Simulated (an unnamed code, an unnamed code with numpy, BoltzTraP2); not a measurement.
## ZnCdS2: Seebeck coefficient, 300 K against p-type doping, fitted and tested on a withheld row

System: ZnCdS2, 1 Zn, 1 Cd and 2 S in the cell, space group P3m1. Cell as run: a = 3.886, b = 3.886, c = 6.457 Å, angles 90.0, 90.0, 120.0°, 4 atoms. From the study “ZnCdS2: band edges, effective masses and transport”.

Method: DFT LDA, scalar-relativistic, plane waves, PAW (unnamed code). Settings shared by all rows: cutoff 420 eV. Semilocal functionals usually give gaps that are too small, and light masses that are too light along with them. Spin–orbit coupling is left out, which can shift and split bands of the heavier elements.

Boltzmann transport in rigid bands with a constant relaxation time, without phonon drag. Mean of the diagonal.

The table, with one value held back:

| p-type doping (cm⁻³) | Seebeck coefficient, 300 K (μV/K) |
| --- | --- |
| 1.000e17 | ? |
| 1.000e18 | 565.3 |
| 3.000e18 | 470.9 |
| 1.000e19 | 368.0 |
| 3.000e19 | 275.6 |
| 1.000e20 | 179.8 |
| 3.000e20 | 105.6 |
| 1.000e21 | 52.5 |

Q: Fit the rows given and predict the Seebeck coefficient, 300 K at p-type doping = 1.000e17 cm⁻³.

**Law.** For a non-degenerate semiconductor the Seebeck coefficient moves by (k/e) ln 10 = 198 μV/K for each decade of carriers, a straight line in log10 n. Only rows with |S| over 200 μV/K (a picked bound, near the onset of degeneracy) and past any maximum of |S| are used. In symbols, S = c0 + c1 log10 n, with Seebeck coefficient, 300 K in μV/K.

**Fit.** Least squares on 4 rows: the means are 18.7385 for log10 n and 419.95 for the value; the sums about the means are Sxx = 1.22753 and Sxy = -240.852. So c1 = Sxy/Sxx = -196.209 and c0 = 419.95 − c1 × 18.7385 = 4096.61.

| p-type doping (cm⁻³) | log10 n | computed | fit | computed − fit |
| --- | --- | --- | --- | --- |
| 1.000e18 | 18 | 565.3 | 564.85 | 0.45 |
| 3.000e18 | 18.477 | 470.9 | 471.26 | -0.36 |
| 1.000e19 | 19 | 368.0 | 368.64 | -0.64 |
| 3.000e19 | 19.477 | 275.6 | 275.05 | 0.55 |

The slope is -196 μV/K a decade, 99 % of the non-degenerate 198.

**Prediction.** At p-type doping = 1.000e17 cm⁻³, log10 n = 17, so the law predicts 761.06 μV/K. The computed value is 763.6 μV/K, 2.54 above the prediction (0.3 % of it). The row lies beyond the fitted rows, so this is an extrapolation. The miss is 5 times the rms residual of the fit, 0.51.

Wall times in the study that this comes from, which may hold more runs than are used here (unnamed code, LDA, ZnCdS2, 4 atoms, cutoff 420 eV), all on 2 threads of Intel Xeon 6975P-C (Granite Rapids), shared host:

| run | k-mesh | dense mesh | runs | wall time |
| --- | --- | --- | --- | --- |
| SCF | 6×6×4 | – | 1 | 2.5 s |
| cell relaxation | 9×9×4 | – | 3 | 9.1 to 22 s each |
| SCF | 9×9×4 | – | 1 | 13 s |
| SCF, dense-mesh levels and bands, from a saved state | 9×9×4 | 18×18×10 | 1 | 27 s |
| SCF and states at listed k-points, from a saved state | 9×9×4 | – | 1 | 11 s |

[Hosts, paths, dates, database ids (printed as entryN), source tags and the programs' standing remarks are cut or masked in the printed files.]
